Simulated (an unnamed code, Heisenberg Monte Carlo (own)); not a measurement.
# LiMnO2: checking a spin model with pencil and paper

Task: from a short table of exchange couplings for LiMnO2, derive the molecular field and what follows from it.

Program: the unnamed code. Level of theory: PBEsol with U = 4 eV on Mn d; plane-wave spin-polarised DFT, collinear, PAW, exchange couplings from one run's states; PAW set soft_1. Results are calculated unless marked as measured.

In doubt: couplings from runs with rigid moments are approximate, which bears on exchange couplings and what follows from them.

## 1. Starting point

The structure is trigonal, space group R-3m (No. 166). The conventional cell has a = 3.022 Å, b = 3.022 Å, c = 14.650 Å, α = 90.00°, β = 90.00°, γ = 120.00°. Nearest to Li lie 6 O at 2.20 Å. Mn has 6 O at 2.07 Å nearest. Nearest to O lie 3 Mn at 2.07 Å and 3 Li at 2.20 Å. Farther neighbours and most contacts between anions are not listed.

## 2. The couplings

Contents of input.yaml:

```yaml
crystal:
  lattice:
    - [1.5111172702, 0.8724439627, 4.8833847127]
    - [-1.5111172702, 0.8724439627, 4.8833847127]
    - [0.0, -1.7448879254, 4.8833847127]
  atoms:
    - { symbol: Li, position: [0.5, 0.5, 0.5] }
    - { symbol: Mn, position: [0.0, 0.0, 0.0], spin: 3.7 }
    - { symbol: O, position: [0.25758, 0.25758, 0.25758] }
    - { symbol: O, position: [0.74242, 0.74242, 0.74242] }
magnetization:
  spin_polarized: true
kpoints:
  mp_grid: { grid: [10, 10, 10] }
  band_path:
    path:
      - [0.0, 0.0, 0.0]
      - [0.5, 0.5, 0.5]
      - [0.8120547875, 0.1879452125, 0.5]
      - [0.5, -0.1879452125, 0.1879452125]
      - [0.5, 0.0, 0.0]
      - [0.0, 0.0, 0.0]
      - [0.3439726063, -0.3439726063, 0.0]
    npoints: 11
hamiltonian:
  xc: pbesol
  hubbard:
    sites: [{ species: Mn, l: d, u_eff: 4.0, starting_ns: occupation_matrices }]
    projectors: ortho-atomic
  pseudopotentials: { kind: paw, paw: { folder: soft_1 }, xc_functional: pbe }
scf:
  occupations: { method: fermi_dirac, width: 0.05 }
  lower_state_search: "off"
output:
  write_bands: true
  eigenstates:
    nscf_kmesh: { grid: [10, 10, 10] }
    top_band: c30
    exchange_couplings: { magnetic: [{ species: Mn }] }
checkpoint:
  read: ground.run
```

Command:

```sh
$ dft run input.yaml --threads 4 --pin off --max-ram 8192MiB --backend cpu --events-out ev --progress --plain --runs-dir out
```

Numbers of over 12 decimals in the logs are rounded to 6 here.

Output:

```text
[...]
k-point 0 ↑: bands = [... 11 lower, 4.3996, 6.1003, 6.9348, 6.9348, 6.9956, 9.3532, 9.3532, 12.5627, ... 2 higher]
  k-point 1 ↑: bands = [... 11 lower, 4.2857, 5.9225, 6.7810, 6.9704, 7.0592, 8.9996, 9.2822, 13.0295, ... 2 higher]
  k-point 2 ↑: bands = [... 11 lower, 4.0715, 5.5797, 6.5126, 6.9530, 6.9553, 8.5222, 9.1463, 14.1264, ... 2 higher]
  k-point 115 ↓: bands = [... 11 lower, 6.6773, 6.6773, 12.0038, 12.0038, 12.2354, 13.2690, 13.2690, 14.5688, ... 2 higher]
Occupation matrices written to <dir>
[key lines of the parts left out:]
SCF converged after 11 iterations
Magnetization: 4.0000 μB (17.0000 up, 13.0000 down)
Free energy (F): -5193.627018 eV
Fermi energy:    8.859382 eV
```

Run time: 65 s. Hardware: 4 threads of Intel Xeon Platinum 8375C at 2.90GHz (Ice Lake), shared host; peak memory 1.1 GiB; 4.2 min of CPU time.

This run about the ferromagnetic state, at constrained moments, gave the couplings below. The convention is E = −Σ J_ij e_i·e_j over ordered pairs of unit vectors, so every pair counts twice and J > 0 favours parallel moments. The Mn atoms that carry the moments see the same couplings, so one of them stands for all; s is +1 for neighbours whose moment is parallel in this state and −1 for opposed ones.

```
distance (Å)  neighbours z   s  J (meV)
        3.02             6  +1     2.95
        5.19             6  +1    0.166
        5.23             6  +1    0.498
        6.00             6  +1    0.967
        6.04             6  +1     3.49
        6.72            12  +1    0.388
        7.96            12  +1   0.0354
```

Shells beyond 7.96 Å are left out: from this cut on the running sum stays, over the next shells, within 2.5 % of the sum out to 11.6 Å, so closeness to the program's value is partly built in; the exercise shows the formula.

## 3. Mean-field temperature

Replace the neighbours of one spin by their thermal mean, ⟨e_j⟩ = s_j m ẑ. Since each pair enters the energy twice, the spin feels E = −h e_z with h = 2 J₀ m and J₀ = Σ z s J. A classical unit vector in this field has m = L(h/k_BT), and the Langevin function starts as L(x) ≈ x/3. A solution with m ≠ 0 first appears where 2 J₀/(3 k_BT) = 1.

| distance (Å) | z × s × J | term (meV) | running J₀ (meV) | 2 J₀/3k_B (K) |
| --- | --- | --- | --- | --- |
| 3.02 | 6 × (+1) × (2.95) | 17.7 | 17.7 | 137 |
| 5.19 | 6 × (+1) × (0.166) | 0.996 | 18.7 | 145 |
| 5.23 | 6 × (+1) × (0.498) | 2.99 | 21.7 | 168 |
| 6.00 | 6 × (+1) × (0.967) | 5.80 | 27.5 | 213 |
| 6.04 | 6 × (+1) × (3.49) | 20.9 | 48.4 | 375 |
| 6.72 | 12 × (+1) × (0.388) | 4.66 | 53.1 | 411 |
| 7.96 | 12 × (+1) × (0.0354) | 0.425 | 53.5 | 414 |

With k_B = 0.08617 meV/K: T = 2 × 53.51 / (3 × 0.08617) = 414 K. The program, summing all shells, gives 424 K.

## 4. Spin waves

A small precession e_i ∝ exp(iq·R_i) about the ferromagnet obeys ħω(q) = (2g/μ)[J(0) − J(q)], without damping, with g = 2, μ = 3.997 the moment in Bohr magnetons that a rotation carries, and J(q) = Σ J cos(q·R). At the point S0, q = (0.344, -0.344, 0.000) in fractions of the reciprocal vectors:

| distance (Å) | z | Σ cos(q·R) | (z − Σ cos) × J (meV) |
| --- | --- | --- | --- |
| 3.02 | 6 | -2.99 | 26.5 |
| 5.19 | 6 | -0.23 | 1.03 |
| 5.23 | 6 | 5.92 | 0.0401 |
| 6.00 | 6 | 0.48 | 5.34 |
| 6.04 | 6 | -2.94 | 31.2 |
| 6.72 | 12 | 0.17 | 4.59 |
| 7.96 | 12 | -1.15 | 0.466 |

The sum is 69.2 meV, so ħω = 4 × 69.19 / 3.997 = 69.2 meV. The program's branch has 70.7 meV there.

## 5. Energies of other orders

The energy of a collinear order is −Σ z s J a spin, with the signs s of that order. Summed by program over every pair out to 11.6 Å, against the free energies of self-consistent runs at a smearing of 0.05 eV (meV a magnetic atom, above «ferro +»; q in fractions of the reciprocal vectors of the smallest cell; some runs did not keep their typed orbital occupations):

| typed order | from the couplings | self-consistent | largest moment (μB) |
| --- | --- | --- | --- |
| antiferro q=(0,1/2,1/2) +− | 35.7 | 16.6 | 3.59 |
| antiferro q=(0,0,1/2) +− | 45.8 | 20.0 | 3.58 |
| antiferro q=(1/2,1/2,1/2) +− | 26.2 | 33.9 | 3.67 |

## 6. What came out

```
J₀ from the table                        : 53.5 meV
mean-field temperature by hand           : 414 K
mean-field temperature of the program    : 424 K
magnon at S0, by hand and by the program : 69.2 and 70.7 meV
```

In words: The table gives J₀ = 53.5 meV and a mean-field temperature of 414 K, 2.5 % from the program's value. Summed by distance, the neighbours at 6.04 Å support the order most, with 20.9 meV. The couplings miss the energies of the other orders by up to 129 %; leaving out the last 1 Å of pairs moves the sums by up to 0.125 meV. Fluctuations lower the estimate: 369 K by Tyablikov, 342 K by Monte Carlo (own code), smoothed heat-capacity peak and 375 K by its susceptibility peak, against 424 K in mean field.

Caveats: In sibling runs with other settings (the kind of rotation, the Hubbard U and strain; 1 of 12 at rigid moments) the mean-field temperature, where this order stays the lowest by its couplings, runs from 238 to 550 K; it is not, or not firmly, in 1 (U = 0). This exercise is set only for crystals whose listed pairs give the program's mean-field value within 4 %, so that agreement is no test of the method. Temperatures are for classical spins of fixed length. The cell is a computed entry of a database, at its computed volume; whether it is the phase that this substance takes at low temperature was not checked, so the results belong to this structure alone. The program's own search for lower states was off in the run that this rests on. This state has no gap, for one spin at least. Whether the real crystal is a metal was not checked: correlation or a distortion that this level or cell lacks can open a gap in such compounds, and a U can create order in a metal.

[Logs and program files are shortened in this print: banners, set-up blocks, solver, clock and traceback lines can be left out without a mark of their own.]

[Logs are printed without paths, hosts, clocks, repeated set-up lines and the standing remarks that a program may print on its own settings, such as how far it seeks lower states.]

[Hosts, paths, dates, database ids (printed as entryN), source tags and the programs' standing remarks are cut or masked in the printed files.]

[Where a cell is said to come from a database of computed structures, the database is the Materials Project.]
